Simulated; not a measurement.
**S_i (6-fold void) (+1) in a 72-atom cell of CdS (P6_3mc)**

Aim: the structure, spin and electronic states of S_i (6-fold void) in CdS (P6_3mc) with charge +1. The model is a cell of 72 host atoms with 1 S put in.

Main program and level: unnamed code; plane-wave PAW DFT, r2SCAN; relaxation and single points of a defect supercell at fixed charge in a uniform background.

### Step 1. Set-up

The cell holds 73 atoms: 36 Cd and 37 S. Cell: a = 12.492 Å, b = 12.492 Å, c = 13.535 Å, α = 90.0°, β = 90.0°, γ = 120.0°. It derives from CdS (space group P6_3mc). Nearest the centre at fractional (0.279, 0.721, 0.094): S73 at 0.00 Å, S23 at 2.44 Å, Cd17 at 2.44 Å, Cd10 at 2.44 Å, Cd42 at 2.44 Å, S12 at 2.44 Å, S44 at 2.44 Å, S15 at 3.80 Å. The cell carries charge +1.

Structure file:

```xyz
73
Lattice="12.4917 0.0000 0.0000 -6.2458 10.8181 0.0000 0.0000 0.0000 13.5350" Properties=species:S:1:pos:R:3 pbc="T T T"
Cd    2.0819    1.2020    3.3845
Cd    0.0000    2.4040    0.0007
S     2.0819    1.2020    5.9344
S     0.0000    2.4040    2.5506
Cd    2.0819    1.2020   10.1520
Cd    0.0000    2.4040    6.7682
S     2.0819    1.2020   12.7019
S     0.0000    2.4040    9.3181
Cd    0.0000    4.8080    3.3845
Cd   -2.0819    6.0101    0.0007
S     0.0000    4.8080    5.9344
S    -2.0819    6.0101    2.5506
Cd    0.0000    4.8080   10.1520
Cd   -2.0819    6.0101    6.7682
S     0.0000    4.8080   12.7019
S    -2.0819    6.0101    9.3181
Cd   -2.0819    8.4141    3.3845
Cd   -4.1639    9.6161    0.0007
S    -2.0819    8.4141    5.9344
S    -4.1639    9.6161    2.5506
Cd   -2.0819    8.4141   10.1520
Cd   -4.1639    9.6161    6.7682
S    -2.0819    8.4141   12.7019
S    -4.1639    9.6161    9.3181
Cd    6.2458    1.2020    3.3845
Cd    4.1639    2.4040    0.0007
S     6.2458    1.2020    5.9344
S     4.1639    2.4040    2.5506
Cd    6.2458    1.2020   10.1520
Cd    4.1639    2.4040    6.7682
S     6.2458    1.2020   12.7019
S     4.1639    2.4040    9.3181
Cd    4.1639    4.8080    3.3845
Cd    2.0819    6.0101    0.0007
S     4.1639    4.8080    5.9344
S     2.0819    6.0101    2.5506
Cd    4.1639    4.8080   10.1520
Cd    2.0819    6.0101    6.7682
S     4.1639    4.8080   12.7019
S     2.0819    6.0101    9.3181
Cd    2.0819    8.4141    3.3845
Cd    0.0000    9.6161    0.0007
S     2.0819    8.4141    5.9344
S     0.0000    9.6161    2.5506
Cd    2.0819    8.4141   10.1520
Cd    0.0000    9.6161    6.7682
S     2.0819    8.4141   12.7019
S     0.0000    9.6161    9.3181
Cd   10.4097    1.2020    3.3845
Cd    8.3278    2.4040    0.0007
S    10.4097    1.2020    5.9344
S     8.3278    2.4040    2.5506
Cd   10.4097    1.2020   10.1520
Cd    8.3278    2.4040    6.7682
S    10.4097    1.2020   12.7019
S     8.3278    2.4040    9.3181
Cd    8.3278    4.8080    3.3845
Cd    6.2458    6.0101    0.0007
S     8.3278    4.8080    5.9344
S     6.2458    6.0101    2.5506
Cd    8.3278    4.8080   10.1520
Cd    6.2458    6.0101    6.7682
S     8.3278    4.8080   12.7019
S     6.2458    6.0101    9.3181
Cd    6.2458    8.4141    3.3845
Cd    4.1639    9.6161    0.0007
S     6.2458    8.4141    5.9344
S     4.1639    9.6161    2.5506
Cd    6.2458    8.4141   10.1520
Cd    4.1639    9.6161    6.7682
S     6.2458    8.4141   12.7019
S     4.1639    9.6161    9.3181
S    -1.0196    7.8007    1.2757
```

The host's dielectric constants go in as inputs: (6.29, 6.29, 6.38) for the electrons alone, (9.82, 9.82, 10.49) with the ions, computed on the host (DFPT, PBEsol, on the r2SCAN cell), and a cell off the functional's own equilibrium shifts the ionic part.

The cell's shortest repeat is 12.5 Å.

The run is spin-polarised, with the moment locked to 1 μB.

### Step 2. Relaxing the atoms, r2SCAN

Each atom starts 0.05 Å or so off its site in a random direction: a symmetric start keeps its symmetry, and would miss off-centre moves and Jahn–Teller distortions. Forces are taken at one point at (¼, ¼, ¼). The cell holds 1 electron fewer than the neutral one, with a uniform background that keeps it neutral on the whole. The electron count is odd, so at least one spin is unpaired; this run locks the moment at 1 μB.

The input, qp1_M1.relax/input.yaml:

```yaml
crystal:
  lattice:
    - [4.16389271, -3.0e-08, 0.0]
    - [-2.08194633, 3.60603688, 0.0]
    - [0.0, 0.0, 6.76750797]
  atoms:
    - { symbol: Cd, position: [0.66666667, 0.33333333, 0.50010522] }
    - { symbol: Cd, position: [0.33333333, 0.66666667, 0.00010522] }
    - { symbol: S, position: [0.66666667, 0.33333333, 0.87689478] }
    - { symbol: S, position: [0.33333333, 0.66666667, 0.37689478] }
  supercell: [3, 3, 2]
  defects:
    - { interstitial: { symbol: S, position: [0.278919, 0.721081, 0.09425] } }
total_charge: 1
basis:
  ecutwfc: 500
  xc_grid: 2
hamiltonian:
  xc: r2scan
  pseudopotentials: { kind: paw, paw: { folder: soft_1 } }
kpoints:
  mp_grid: { grid: [1, 1, 1], shift: [0.25, 0.25, 0.25] }
magnetization:
  spin_polarized: true
  initial_magnetization: 1
  spin_locking: { lock_magnetization: hard }
scf:
  occupations: { method: fixed }
  max_iter: 80
output:
  forces: true
  charged_corrections: { epsilon: [6.29, 6.29, 6.38], static_epsilon: [9.82, 9.82, 10.49] }
relax:
  f_tol: 0.02
  max_steps: 80
  random_displacement: { amplitude: 0.05, seed: 3592 }
checkpoint:
  write: "../qp1_M1.relax.run"
  compress: false
  write_wavefunctions: true
  write_every: 100000
```

On the command line:

```
dft run input.yaml --threads 32 --pin off --max-ram 56524MiB --backend cuda --events-out ev --progress --plain --runs-dir out --max-vram 78GiB
```

What it wrote:

```text
Warning: This run holds its total moment fixed (magnetization.spin_locking.lock_magnetization: hard) and mixes its density by anderson or broyden (scf.mixing.algorithm, typed or taken by auto). Slabs  [...]
Engine: dft, aarch64-unknown-linux-gnu
[...]
Pseudopotential: Cd, paw, valence charge 20, recommended cutoff 500 eV (meta_gga), soft_1/Cd.paw
Pseudopotential: S, paw, valence charge 6, recommended cutoff 500 eV (meta_gga), soft_1/S.paw
Functional definition: r2SCAN
[...]
Crystal: 73 atoms, lattice volume = 1829.073 Å³
Basis set: ecut = 500 eV, 46549 PW (Γ), exchange–correlation on 192×192×200 points (8 copies of the dense FFT grid, shifted against one another)
Bands: 566, of which v1, the nominal top of the filled ones, is band 471 counted from 1 (470 counted from 0)
[...]
SCF 5 converged in 9 iterations: F = -331235.452216 eV  dr2 = 6.33e-6
[...]
relax step   8: F+E_penalty+E_count = -331235.69782152 eV  Δ(F+E_penalty+E_count) = -3.114e-2 eV  max|allowed force component| = 3.877e-1 eV/Å  Δτ_max = 0.0566 Å  (6 SCF iters, dr2 threshold 1.00e-4 e [...]
[... the SCF cycles and remarks between the steps are left out from here to the last step ...]
relax step  15: F+E_penalty+E_count = -331236.09497261 eV  Δ(F+E_penalty+E_count) = -5.388e-3 eV  max|allowed force component| = 1.993e-1 eV/Å  Δτ_max = 0.0713 Å  (11 SCF iters, dr2 threshold 1.07e-6  [...]
[...]
SCF 19 converged in 14 iterations: F = -331236.099642 eV  dr2 = 6.62e-9
[...]
SCF 26 converged in 10 iterations: F = -331236.139360 eV  dr2 = 4.55e-6
[...]
relax step  36: F+E_penalty+E_count = -331236.22569361 eV  Δ(F+E_penalty+E_count) = -3.547e-3 eV  max|allowed force component| = 2.981e-2 eV/Å  Δτ_max = 0.0421 Å  (8 SCF iters, dr2 threshold 3.48e-6 e [...]
[...]
SCF 40 converged in 9 iterations: F = -331236.226637 eV  dr2 = 5.82e-8
[...]
```

Run time: 99 s. Hardware: 1 × NVIDIA GB200 with 32 threads of Arm Neoverse V2, shared host; peak memory 4.7 GiB; 4.6 min of CPU time.

The steps of the relaxation (22 of 40):

```csv
step,energy less that of the first step (eV),largest force component (eV/Å)
1,0.0000,2.3432
3,-2.4016,0.7554
5,-2.8521,0.3082
7,-3.0666,0.5008
8,-3.0977,0.3877
10,-3.2550,0.5326
12,-3.4329,0.2884
14,-3.4895,0.1309
16,-3.4960,0.1731
18,-3.4944,0.2062
20,-3.5021,0.3015
21,-3.5045,0.3674
23,-3.5306,0.0768
25,-3.5551,0.2491
27,-3.5695,0.1333
29,-3.5788,0.0795
31,-3.5873,0.3951
33,-3.6143,0.4224
34,-3.5948,0.2448
36,-3.6256,0.0298
38,-3.6256,0.0299
40,-3.6266,0.0047
```

Relaxation steps 17, 18, 26, 34, 37, 39 were tried and not accepted.

The atoms that moved most (Å, from the sites as typed, ahead of the random displacement, the mean shift of all atoms taken out):

```csv
atom,dx,dy,dz,length
S73,-0.042,-1.534,0.760,1.713
S12,-0.961,0.499,-0.238,1.108
Cd10,0.063,0.056,-0.593,0.599
Cd17,-0.057,0.428,0.108,0.445
Cd9,0.279,-0.155,0.160,0.357
Cd57,-0.215,-0.130,0.179,0.308
S20,-0.097,0.130,-0.019,0.163
S23,0.006,0.113,-0.094,0.147
```

The largest force component ends at 0.0048 eV/Å, within the tolerance of 0.02 eV/Å. The energy fell by 3.63 eV, counted from the randomly displaced start.

Neighbours of S73 at the end:

```csv
atom,distance (Å)
S12,2.015
Cd9,2.584
Cd10,2.804
Cd17,3.149
S36,3.285
S15,3.524
S44,3.604
Cd34,3.798
```

Among the atoms that came to bonding distance: S12–S73 2.02 Å (from 2.44).

### Step 3. Single point on the relaxed structure

Defect states can disperse in a cell of this size, so the energy is taken again at a 2×2×2 shifted mesh, on the relaxed structure. This run also reports how far each state near the gap is spread, and the spin density at the nuclei.

The sampling is now a 2×2×2 shifted mesh.

The input, qp1_M1.point/input.yaml:

```yaml
crystal:
  checkpoint: "../qp1_M1.relax.run"
  host: checkpoint
total_charge: 1
basis:
  ecutwfc: 500
  xc_grid: 2
hamiltonian:
  xc: r2scan
  pseudopotentials: { kind: paw, paw: { folder: soft_1 } }
kpoints:
  mp_grid: { grid: [2, 2, 2], shift: [0.5, 0.5, 0.5] }
magnetization:
  spin_polarized: true
  initial_magnetization: 1
  spin_locking: { lock_magnetization: hard }
scf:
  occupations: { method: fermi_dirac, width: 0.01 }
  max_iter: 80
output:
  forces: true
  eigenvalues: true
  charged_corrections:
    epsilon: [6.29, 6.29, 6.38]
    static_epsilon: [9.82, 9.82, 10.49]
    defect_position: [0.278919, 0.721081, 0.09425]
  eigenstates: { localisation: true }
  populations: true
  efg: {}
  band_densities: [{ bands: [v1, v1] }, { bands: [c1, c1] }]
  write_density: true
  write_potential: true
  volumetric_format: npy
checkpoint:
  read: "../qp1_M1.relax.run"
  write: "../qp1_M1.point.run"
  compress: false
  write_wavefunctions: false
  write_every: 100000
```

What it wrote:

```text
[...]
crystal.checkpoint: the structure is that of <dir>, a `relax` run, at its step 40: its result, under r2scan at a charge of 1 e; 73 atoms read, 0 with a starting moment; crystal.structure_sha256 for th [...]
Cd: output.efg is read without spin–orbit coupling, which moves field gradients at and beside such atoms by some per cent and up to a factor of two; PAW files take it under magnetization.noncollinear  [...]
[...]
Crystal: 73 atoms, lattice volume = 1829.073 Å³
Basis set: ecut = 500 eV, 46549 PW (Γ), exchange–correlation on 192×192×200 points (8 copies of the dense FFT grid, shifted against one another)
[...]
k-points: 4 of 8 (time reversal used)
[...]
SCF iter   1: F=—  HF=-331235.476599 eV  |F-HF|=—  |Δ(HF+E_count)|=         —  Δρ=3.92e-4 (↑3.62e-4 ↓3.92e-4)  dr2=1.02e-2  dr2_τ=7.68e-5  dr2_m=8.22e-5  M=1.000 μB ∫|m|=1.168 μB  β_m=1.20  ethr=1.03e [...]
[...]
SCF 1 converged in 12 iterations: F = -331235.484350 eV  dr2 = 6.81e-9
[...]
SCF converged after 12 iterations
[...]
--- Löwdin populations: 73 sites ---
[...]
spilling = 0.007044 (of n_electrons = 941.000000)
--- Band densities, each state counted as filled ---
[...]
```

Wall time 21 s (1 × NVIDIA GB200 with 32 threads); peak memory 5.9 GiB; 4.8 min of CPU time.

Under r2SCAN at a 2×2×2 shifted mesh the largest force component on this structure is 0.03 eV/Å.

States next to the filling edge at the first k-point, on the run's own zero (eigenstates.tsv). The participation number counts the atoms that a state is spread over, of 73; bands count from 0.

```csv
spin,band,energy (eV),occupation,participation,largest share on,share
down,464,6.009,1.00,42.6,S39,0.05
down,465,6.032,1.00,48.2,S8,0.04
down,466,6.043,1.00,38.6,S39,0.04
down,467,6.183,1.00,47.1,S31,0.03
down,468,6.209,1.00,46.2,S32,0.04
down,469,6.355,1.00,7.4,S12,0.25
down,470,6.966,0.00,3.9,S73,0.39
down,471,9.130,0.00,71.1,Cd14,0.02
down,472,9.652,0.00,58.1,Cd57,0.05
down,473,9.700,0.00,64.1,Cd9,0.03
down,474,9.957,0.00,66.6,Cd10,0.03
up,465,6.008,1.00,45.5,S64,0.05
up,466,6.030,1.00,46.5,S8,0.04
up,467,6.105,1.00,21.5,S12,0.13
up,468,6.177,1.00,39.8,S73,0.07
up,469,6.190,1.00,44.3,S12,0.05
up,470,6.278,1.00,19.3,S73,0.14
up,471,9.123,0.00,71.1,Cd14,0.02
up,472,9.632,0.00,55.8,Cd57,0.04
up,473,9.686,0.00,66.4,Cd9,0.04
up,474,9.946,0.00,64.9,Cd10,0.03
up,475,10.102,0.00,11.3,S73,0.21
```

Under r2SCAN at the first k-point of a 2×2×2 shifted mesh, the highest filled state is spin down, spread over 7 of 73 atoms, and the lowest empty one, 0.61 eV above it, is spin down, spread over 4 of 73 atoms.

The largest moments in the atoms' spheres: S73 0.22, S12 0.18, S15 0.04, S20 0.04, S44 0.01, S4 0.01 μB.

Contact couplings A = (2/3) μ0 ge μB gN μN ρs / (2S h), for each element's most abundant magnetic isotope:

```csv
atom,isotope,distance from the centre (Å),contact spin density (e/Å³),A (MHz)
Cd17,111Cd,2.69,-0.489,69.0
Cd10,111Cd,2.74,-0.388,54.8
Cd9,111Cd,4.08,-0.355,50.1
Cd57,111Cd,5.12,-0.320,45.2
S73,33S,1.70,0.638,32.5
S12,33S,2.61,0.495,25.2
S15,33S,3.91,0.204,10.4
Cd2,111Cd,5.65,-0.0727,10.3
S20,33S,3.99,0.182,9.3
Cd18,111Cd,3.88,-0.0622,8.8
```

### Step 4. What came out

```
charge                                                                 : +1
total moment                                                           : 1.00 μB, locked in the input
energy gained in the first finished relaxation of this state as set up : 3.63 eV, from the start as set up
largest displacement from the places given at the start                : 1.71 Å
neighbours of S73                                                      : S 2.02, Cd 2.58, Cd 2.80, Cd 3.15, S 3.28, S 3.52 Å
highest filled state at the first k-point                              : spin down, spread over 7 of 73 atoms
lowest empty state at the first k-point                                : 0.61 eV above it, spin down, spread over 4 of 73 atoms
largest contact hyperfine coupling                                     : 69 MHz (111Cd, Cd17)
```

What this shows: At charge +1 the cell relaxes by 3.63 eV from its start (a figure that depends in part on that start) in its first finished relaxation; after the last one (r2SCAN) atoms stand up to 1.71 Å from the places given at the start; at the first k-point the highest filled state is spread over 7 of 73 atoms and the lowest empty one lies 0.61 eV above it. The energy fell by 3.627 eV from the randomly displaced start; against the sites as typed, S73 ends farthest off, by 1.71 Å, once the mean shift is taken out. S73 ends 1.70 Å from where it was put, so the defect's name tells the start alone. Keep in mind: r2SCAN makes the gap too small and tends to spread out bound carriers; spin–orbit coupling, which can matter with heavy atoms, is left out.

[Logs are printed without paths, hosts, clocks, repeated set-up lines and the standing remarks that a program may print on its own settings, such as how far it seeks lower states.]

[Hosts, paths, dates, database ids (printed as entryN), source tags and the programs' standing remarks are cut or masked in the printed files.]

[A defect's name tells the site on which it was built; relaxed atoms can leave that site.]

[For some hosts the program warned that the k-mesh of the response run may be too coarse for force constants and the static dielectric constant; such warnings are not shown here.]
